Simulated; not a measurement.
# From PBE to G0W0: TiO2 (Anatase)

Wanted: the fundamental gap of TiO2 (Anatase) with a many-body correction, and what it costs.

Program: an electronic-structure code. Level of theory: PBE, then G0W0 on it, plane waves, PAW. Results are calculated unless marked as measured.

**What was measured.**

- Gap 3.17 eV: gap from valence band edge and flat band potential; valence-band XPS and Mott-Schottky plots; film (“Enhancement of Titania Photoanode Performance by Sandwiching Copper between Two Titania Layers”, 2020, pmc:7579609).

- Gap 3.293 eV: indirect optical gap from reflection cut-off wavelength, 126 nm particles (bulk-like); UV-VIS-NIR reflection spectroscopy; 300 K; powder (commercial powder, mean particle diameter 126 nm, hand pressed) (“Part I: determination of a structure/property transformation mechanism responsible for changes in the point of zero change of anatase titania with decreasing particle size”, 2024, pmc:11477903).

- Gap 3.36 eV: optical bandgap, film annealed at 400 °C; spectroscopic ellipsometry; film (polycrystalline sol-gel film on Si(100), annealed 3 h at 400 °C) (“Photocatalytic Performance of Sol-Gel Prepared TiO2 Thin Films Annealed at Various Temperatures”, 2023, pmc:10419699).

- Gap 3.98 eV: direct quasiparticle gap around Gamma; experiment quoted from earlier work; bulk crystal (anatase, value from earlier experiment) (quoted in “Giant exciton Mott density in anatase TiO2”, 2020, arxiv:2007.10051).

- Gap 3.87 eV: direct optical gap from Tauc plot; UV-vis absorption, Tauc plot; film (thin TiO2 layer grown by atomic layer deposition) (“Development of 2-in-1 Sensors for the Safety Assessment of Lithium-Ion Batteries via Early Detection of Vapors Produced by Electrolyte Solvents”, 2023, pmc:10251352).

This is a selection; 13 further reports are not listed.

This is a report of a sequence of runs, with most program output left out.

**1. The structure**

Symmetry: I4_1/amd, No. 141, tetragonal system. Conventional cell: a = 3.784 Å, b = 3.784 Å, c = 9.515 Å, α = 90.00°, β = 90.00°, γ = 90.00°. Nearest to Ti lie 6 O at 1.93 to 1.98 Å. Nearest to O lie 3 Ti at 1.93 to 1.98 Å. Farther neighbours and most contacts between anions are not listed.

The cell and positions come from the Crystallography Open Database and are kept as given unless a step says otherwise. The default PAW set here is soft_2. Its files were made with PBE.

**2. Bands along the symmetry lines**

Levels along a band path, at the cheap level, show where the edges lie and whether the meshes to come will hold them.

This step: DFT, PBE, plane waves, PAW.

Contents of input.yaml:

```yaml
crystal:
  lattice:
    - [-1.8921, 1.8921, 4.7573]
    - [1.8921, -1.8921, 4.7573]
    - [1.8921, 1.8921, -4.7573]
  atoms:
    - { symbol: Ti, position: [0.0, 0.0, 0.0] }
    - { symbol: Ti, position: [0.75, 0.25, 0.5] }
    - { symbol: O, position: [0.2081, 0.2081, 0.0] }
    - { symbol: O, position: [0.9581, 0.4581, 0.5] }
    - { symbol: O, position: [0.5419, 0.0419, 0.5] }
    - { symbol: O, position: [0.7919, 0.7919, 0.0] }
kpoints:
  mp_grid: { grid: [8, 8, 8] }
  band_path:
    path:
      - [[0.0, 0.0, 0.0], [1.55780494444e-17, 1.376033184161e-17, 0.5], [0.25, 0.25, 0.25], [3.750298782036e-17, 0.5, 3.317600510105e-17], [0.0, 0.0, 0.0], [0.5, 0.5, -0.5], [0.2895464133543, 0.7104535866457, -0.2895464133543]]
      - [[-0.2895464133543, 0.2895464133543, 0.2895464133543], [0.0, 0.0, 0.0]]
      - [[1.55780494444e-17, 1.376033184161e-17, 0.5], [-0.07909282670852, 0.07909282670852, 0.5]]
      - [[0.5, 0.5, -0.07909282670852], [0.5, 0.5, -0.5]]
    npoints: 10
hamiltonian:
  xc: pbe
scf:
  occupations: { method: fermi_dirac, width: 0.02 }
  n_extra_bands: 6
output:
  forces: true
  stress: true
  eigenvalues: true
  write_density: true
  write_potential: true
  elf: true
  volumetric_format: npy
```

Command:

```console
$ dft run input.yaml --threads 3 --pin off --max-ram 64512MiB --backend cuda --events-out ev --progress --plain --runs-dir out --devices 1 --max-vram 24GiB  # rebuilt from the run's record
```

The job ended after 6.9 s (1 × NVIDIA H100 80GB HBM3 (shared by 3 runs) with 3 threads of AMD EPYC 7R13 (Zen 3), shared host; peak memory 1.1 GiB; 6.1 s of CPU time).

Numbers from this step:

```yaml
pressure: 5.169 GPa
filled_bands: 24
gap: 2.121 eV
valence_top_at: k = (0.000, 0.000, 0.450)
conduction_bottom_at: Γ
least_direct_gap: 2.463 eV
```

The gap is indirect, with the least direct gap 0.34 eV higher. The pressure of 5 GPa says that this functional would expand the cell; it is kept.

Electronic bands along the path, in eV, zero at the top of the highest nominally filled band:

```tsv
point	band 21	band 22	band 23	band 24	band 25	band 26	band 27	band 28
Γ	-0.76	-0.76	-0.48	-0.48	2.12	2.86	4.00	4.00
halfway	-1.84	-0.96	-0.60	-0.25	2.99	3.14	3.52	3.75
X	-2.06	-2.06	-0.05	-0.05	3.36	3.36	3.83	3.83
halfway	-1.81	-1.81	-0.14	-0.14	3.43	3.43	3.77	3.77
P	-1.59	-1.59	-0.25	-0.25	3.58	3.58	3.62	3.62
halfway	-1.89	-0.97	-0.60	-0.36	3.16	3.29	3.69	3.72
N	-1.97	-0.96	-0.84	-0.64	3.25	3.56	3.58	3.68
halfway	-1.35	-0.80	-0.78	-0.52	2.97	3.24	3.34	3.61
Γ	-0.76	-0.76	-0.48	-0.48	2.12	2.86	4.00	4.00
halfway	-1.07	-1.07	-0.24	-0.24	2.22	2.75	3.84	3.84
M	-1.26	-1.26	-0.13	-0.13	2.48	2.48	3.78	3.78
halfway	-1.31	-0.71	-0.61	-0.56	2.74	3.21	3.42	3.55
S	-1.19	-0.94	-0.91	-0.82	3.22	3.49	3.58	3.63
jump to S0	-1.19	-0.94	-0.91	-0.82	3.22	3.49	3.58	3.63
halfway	-1.49	-0.92	-0.82	-0.57	3.13	3.32	3.34	3.64
Γ	-0.76	-0.76	-0.48	-0.48	2.12	2.86	4.00	4.00
jump to X	-2.06	-2.06	-0.05	-0.05	3.36	3.36	3.83	3.83
halfway	-2.02	-2.02	-0.06	-0.06	3.35	3.35	3.82	3.82
R	-1.91	-1.91	-0.09	-0.09	3.33	3.33	3.77	3.77
jump to G	-1.91	-1.91	-0.09	-0.09	3.33	3.33	3.77	3.77
halfway	-1.09	-1.09	-0.53	-0.53	3.06	3.06	3.55	3.55
M	-1.26	-1.26	-0.13	-0.13	2.48	2.48	3.78	3.78
```

Valence density in the ac plane of the conventional cell at fractional y = 0.000, with atoms of Ti and O within 0.2 Å of it. It is the smooth field of the valence electrons, not physical close to the nuclei.

Values in units of 1e0 e/Å³, 24 rows by 14 columns, each cell a mean:
```
8.2 6.1 2.7 0.8 1.2 3.1 6.1 7.0 4.9 2.1 0.8 1.3 4.0 7.3
2.7 1.7 0.7 0.4 0.9 2.4 4.8 5.6 3.9 1.7 0.6 0.5 1.0 2.2
0.8 0.6 0.4 0.3 0.4 0.8 1.5 1.7 1.2 0.6 0.3 0.3 0.5 0.7
3.2 2.2 1.0 0.4 0.3 0.5 0.8 1.0 0.7 0.4 0.3 0.6 1.4 2.7
6.9 4.8 2.1 0.7 0.8 2.1 4.3 5.1 3.4 1.4 0.6 1.1 3.1 6.0
5.7 3.9 1.7 0.8 1.6 5.1 8.7 9.5 7.5 3.5 0.9 1.0 2.5 4.9
1.4 1.0 0.6 0.4 1.2 4.0 7.4 8.2 6.2 2.7 0.6 0.4 0.7 1.2
0.2 0.2 0.2 0.2 0.3 1.0 2.2 2.7 1.7 0.7 0.2 0.1 0.2 0.2
0.0 0.1 0.1 0.1 0.2 0.5 0.7 0.8 0.6 0.3 0.2 0.1 0.1 0.0
0.0 0.0 0.1 0.2 0.5 1.4 2.7 3.2 2.1 0.9 0.3 0.1 0.0 0.0
0.0 0.0 0.1 0.2 0.9 3.0 6.0 6.9 4.8 1.9 0.5 0.2 0.1 0.0
0.0 0.0 0.1 0.2 0.7 2.3 4.8 5.7 3.8 1.5 0.4 0.1 0.0 0.0
0.0 0.0 0.0 0.1 0.3 0.6 1.2 1.4 0.9 0.5 0.2 0.1 0.0 0.0
0.0 0.0 0.0 0.0 0.1 0.1 0.2 0.2 0.2 0.1 0.1 0.0 0.0 0.0
0.0 0.0 0.0 0.0 0.0 0.0 0.0 0.0 0.0 0.0 0.0 0.0 0.0 0.0
0.1 0.1 0.1 0.0 0.0 0.0 0.0 0.0 0.0 0.0 0.0 0.0 0.1 0.1
0.5 0.4 0.2 0.1 0.0 0.0 0.0 0.0 0.0 0.0 0.1 0.1 0.3 0.4
2.9 1.9 0.8 0.3 0.1 0.0 0.0 0.0 0.0 0.1 0.1 0.4 1.2 2.4
7.0 4.8 1.9 0.5 0.1 0.1 0.0 0.0 0.0 0.1 0.2 0.9 3.0 6.0
5.6 3.8 1.5 0.4 0.1 0.1 0.0 0.0 0.0 0.1 0.2 0.8 2.4 4.8
1.7 1.2 0.6 0.2 0.1 0.0 0.0 0.0 0.0 0.1 0.1 0.4 0.8 1.5
1.0 0.7 0.3 0.2 0.1 0.1 0.1 0.1 0.1 0.1 0.1 0.2 0.5 0.8
5.1 3.5 1.4 0.3 0.2 0.3 0.5 0.5 0.4 0.3 0.2 0.6 2.1 4.4
9.5 7.5 3.5 0.8 0.7 1.3 2.5 2.9 2.0 1.0 0.6 1.6 5.1 8.7
```
Columns run along a (3.8 Å), rows up along c (9.5 Å), edges of the conventional cell, whose origin can differ from the input's. Atoms in or near the plane, at fractional coordinates: Ti at (0.00, 0.00), Ti at (0.50, 0.75), O at (0.00, 0.21), O at (0.50, 0.96), O at (0.50, 0.54), O at (0.00, 0.79).

ELF in the ac plane of the conventional cell at fractional y = 0.000, with atoms of Ti and O within 0.2 Å of it. It is the smooth field of the valence electrons, not physical close to the nuclei.

Values, 24 rows by 14 columns, each cell a mean:
```
0.34 0.49 0.47 0.24 0.61 0.78 0.58 0.43 0.69 0.78 0.41 0.31 0.54 0.44
0.49 0.38 0.20 0.19 0.61 0.77 0.67 0.58 0.72 0.74 0.42 0.15 0.27 0.44
0.41 0.36 0.24 0.14 0.33 0.57 0.67 0.70 0.65 0.49 0.22 0.17 0.30 0.40
0.75 0.75 0.65 0.31 0.12 0.20 0.31 0.33 0.26 0.14 0.15 0.47 0.70 0.75
0.44 0.69 0.78 0.44 0.21 0.40 0.51 0.52 0.50 0.32 0.21 0.64 0.77 0.57
0.60 0.75 0.75 0.35 0.38 0.56 0.29 0.15 0.45 0.56 0.26 0.56 0.80 0.69
0.79 0.75 0.56 0.18 0.34 0.60 0.46 0.34 0.53 0.54 0.19 0.32 0.67 0.78
0.51 0.42 0.23 0.07 0.14 0.33 0.47 0.50 0.42 0.26 0.08 0.11 0.30 0.47
0.10 0.08 0.07 0.13 0.27 0.37 0.42 0.41 0.40 0.34 0.21 0.09 0.06 0.09
0.01 0.03 0.14 0.43 0.68 0.77 0.76 0.75 0.78 0.75 0.60 0.29 0.07 0.01
0.01 0.04 0.21 0.56 0.77 0.78 0.58 0.44 0.69 0.81 0.71 0.41 0.12 0.02
0.01 0.02 0.15 0.50 0.75 0.80 0.69 0.60 0.74 0.80 0.67 0.34 0.08 0.01
0.01 0.01 0.06 0.27 0.56 0.72 0.78 0.79 0.76 0.67 0.45 0.16 0.03 0.01
0.01 0.01 0.02 0.07 0.22 0.38 0.48 0.51 0.45 0.32 0.14 0.04 0.01 0.01
0.02 0.02 0.01 0.01 0.03 0.07 0.10 0.10 0.09 0.05 0.02 0.01 0.02 0.02
0.25 0.21 0.13 0.05 0.01 0.01 0.01 0.01 0.01 0.01 0.02 0.08 0.17 0.24
0.68 0.62 0.49 0.27 0.07 0.02 0.01 0.01 0.01 0.03 0.14 0.37 0.55 0.65
0.78 0.80 0.76 0.57 0.23 0.05 0.01 0.01 0.02 0.10 0.38 0.67 0.78 0.79
0.43 0.69 0.81 0.71 0.39 0.10 0.01 0.01 0.03 0.19 0.55 0.77 0.78 0.58
0.58 0.73 0.80 0.69 0.39 0.11 0.02 0.01 0.03 0.19 0.53 0.76 0.80 0.68
0.71 0.68 0.62 0.46 0.20 0.06 0.02 0.02 0.03 0.09 0.30 0.54 0.66 0.69
0.33 0.30 0.20 0.09 0.07 0.13 0.22 0.24 0.18 0.09 0.06 0.14 0.25 0.33
0.53 0.54 0.39 0.11 0.19 0.48 0.64 0.68 0.60 0.37 0.10 0.22 0.47 0.53
0.16 0.47 0.59 0.24 0.43 0.75 0.79 0.78 0.80 0.67 0.25 0.39 0.59 0.30
```
Columns run along a (3.8 Å), rows up along c (9.5 Å), edges of the conventional cell, whose origin can differ from the input's. Atoms in or near the plane, at fractional coordinates: Ti at (0.00, 0.00), Ti at (0.50, 0.75), O at (0.00, 0.21), O at (0.50, 0.96), O at (0.50, 0.54), O at (0.00, 0.79).

**3. G0W0 on the 6×6×6 mesh**

Now the one-shot GW correction: screening in the RPA, then the self-energy of the levels asked for.

This step: G0W0 on PBE, plane waves, PAW.

input.yaml, the sections that differ from step 2:

```yaml
kpoints:
  mp_grid: { grid: [6, 6, 6] }
scf:
  occupations: { method: fixed }
gw:
  n_empty_bands: 437
  ecut_chi: 200.0
  qp_bands: [v2, c2]
  qp_kpoints: band_edges
  screening: { model: contour_deformation }
# crystal, hamiltonian: as in step 2
# output: removed
```

It took 66 s on 1 × NVIDIA H100 80GB HBM3 (shared by 3 runs) with 3 threads; peak memory 2.6 GiB.

Numbers from this step:

```yaml
bands_summed: 461
rpa_eps_infinity_on_this_mesh_eigenvalues: 5.996, 6.550, 6.550
plane_waves_in_the_screening_matrix: 447
q_points_in_the_mesh: 216
g0w0_gap_on_the_mesh: 3.654 eV
k_of_the_valence_top: 0, 0, -0.5
k_of_the_conduction_bottom: 0, 0, 0
starting_gap_on_the_mesh: 2.167 eV
z_at_the_valence_top: 0.7049
z_at_the_conduction_bottom: 0.7286
least_direct_g0w0_gap_on_the_computed_points: 3.991 eV
```

The gap on the mesh goes from 2.17 eV to 3.65 eV, a correction of +1.49 eV. Between the two edge states, bare exchange in place of the xc potential would open the gap by 12.59 eV, and correlation takes back 11.10 eV. The start differs from the 2.12 eV found before because this mesh misses an edge.

Limits: finite bands, cutoff and mesh. v1 is the top filled band, c1 the lowest empty one. The levels before and after the correction (eV, zero at the valence-band top of each column):

```tsv
	conduction bottom	valence top
Kohn-Sham	2.17	0.00
G0W0	3.65	0.00
```

```tsv
	level	occupation	energy (eV)
Kohn-Sham	Γ v2-v1	2	-0.430
Kohn-Sham	Γ c1	0	2.167
Kohn-Sham	Γ c2	0	2.908
Kohn-Sham	(0 0 -0.5) v2-v1	2	0.000
Kohn-Sham	(0 0 -0.5) c1-c2	0	3.404
G0W0	Γ v2-v1	2	-0.458
G0W0	Γ c1	0	3.654
G0W0	Γ c2	0	4.494
G0W0	(0 0 -0.5) v2-v1	2	0.000
G0W0	(0 0 -0.5) c1-c2	0	5.003
```

Mean over the mesh in bins of 0.25 1/Å. Table of static inverse dielectric function, diagonal by length of q+G:

```tsv
length of q+G (Å⁻¹)	static inverse dielectric function, diagonal
0.28	0.178
0.52	0.218
0.99	0.338
1.23	0.407
1.49	0.480
2.01	0.611
2.26	0.663
2.50	0.708
3.00	0.779
3.25	0.807
3.50	0.830
4.00	0.866
4.25	0.881
4.50	0.894
5.00	0.917
5.26	0.927
5.50	0.936
6.00	0.951
6.25	0.958
6.50	0.964
7.00	0.974
7.19	0.977
```

The parts of the quasiparticle energy at the two band edges (eV; QP = start + Σx + Σc − Vxc):

```tsv
run	edge	start	Σx	Σc	Vxc	Z	QP
G0W0	valence top	7.29	-25.81	4.43	-20.94	0.70	6.85
G0W0	conduction bottom	9.46	-13.08	-6.67	-20.79	0.73	10.50
```

The mesh misses an edge: the PBE gap is 2.17 eV on it and 2.12 eV over path and its own mesh together. Taking the shift of +1.49 eV as rigid gives 3.61 eV for the zone.

**4. Outcome**

- PBE gap: 2.12 eV, indirect
- G0W0 gap on the mesh: 3.65 eV, from k = (0.000, 0.000, -0.500) to k = Γ
- G0W0 gap over the zone (rigid shift): 3.61 eV
- GW settings: 6×6×6 mesh, 437 empty bands, screening to 200 eV
- known limits: not at the basis limit

What this shows: G0W0 changes the gap by +1.49 eV, from 2.17 eV to 3.65 eV on the mesh: the valence edge shifts by −0.44 eV and the conduction edge by +1.04 eV on the run's own scale. Z is 0.70 and 0.73 at the edges, as usual for well-defined quasiparticles. The GW step took 66 s, about 9.6 times the 6.9 s of the PBE step. The run is at finite bands, cutoff and mesh; with a second rung (178 bands and 100 eV gave 3.62 eV, 461 bands and 200 eV 3.65 eV), a line in one over the bands estimates the limit at 3.68 eV on this mesh. Against experiment, by G0W0@PBE: the gap of 3.61 eV lies +0.44 eV from the measured 3.17 eV (kind not stated, 2020); the gap of 3.61 eV lies +0.31 eV from the measured 3.293 eV (indirect, 300 K, 2024); the gap of 3.61 eV lies +0.25 eV from the measured 3.36 eV (optical, 2023); the direct gap of 3.99 eV lies +0.01 eV from the measured 3.98 eV (electronic, quoted 2020); the direct gap of 3.99 eV lies +0.12 eV from the measured 3.87 eV (direct, 2023). An exciton line or allowed optical edge lies below the quasiparticle gap by the binding energy; a forbidden edge can push the onset above it. The step to the limit would move the fundamental gap by +0.02 eV. The calculation has static nuclei and no excitons; a measured gap holds zero-point and thermal motion, which mostly lowers it.

[Paths, hosts, dates, memory and timing lines, banners, echoed tables and standing remarks are left out of the program output.]

[Logs are printed without paths, hosts, clocks, repeated set-up lines and the standing remarks that a program may print on its own settings, such as how far it seeks lower states.]

[Runs of the session that timed out or met a known fault of the program may be left out.]

[Cells called generated may have been cut or substituted from an entry of the Crystallography Open Database or the Materials Project.]

[Hosts, paths, dates, database ids (printed as entryN), source tags and the programs' standing remarks are cut or masked in the printed files.]
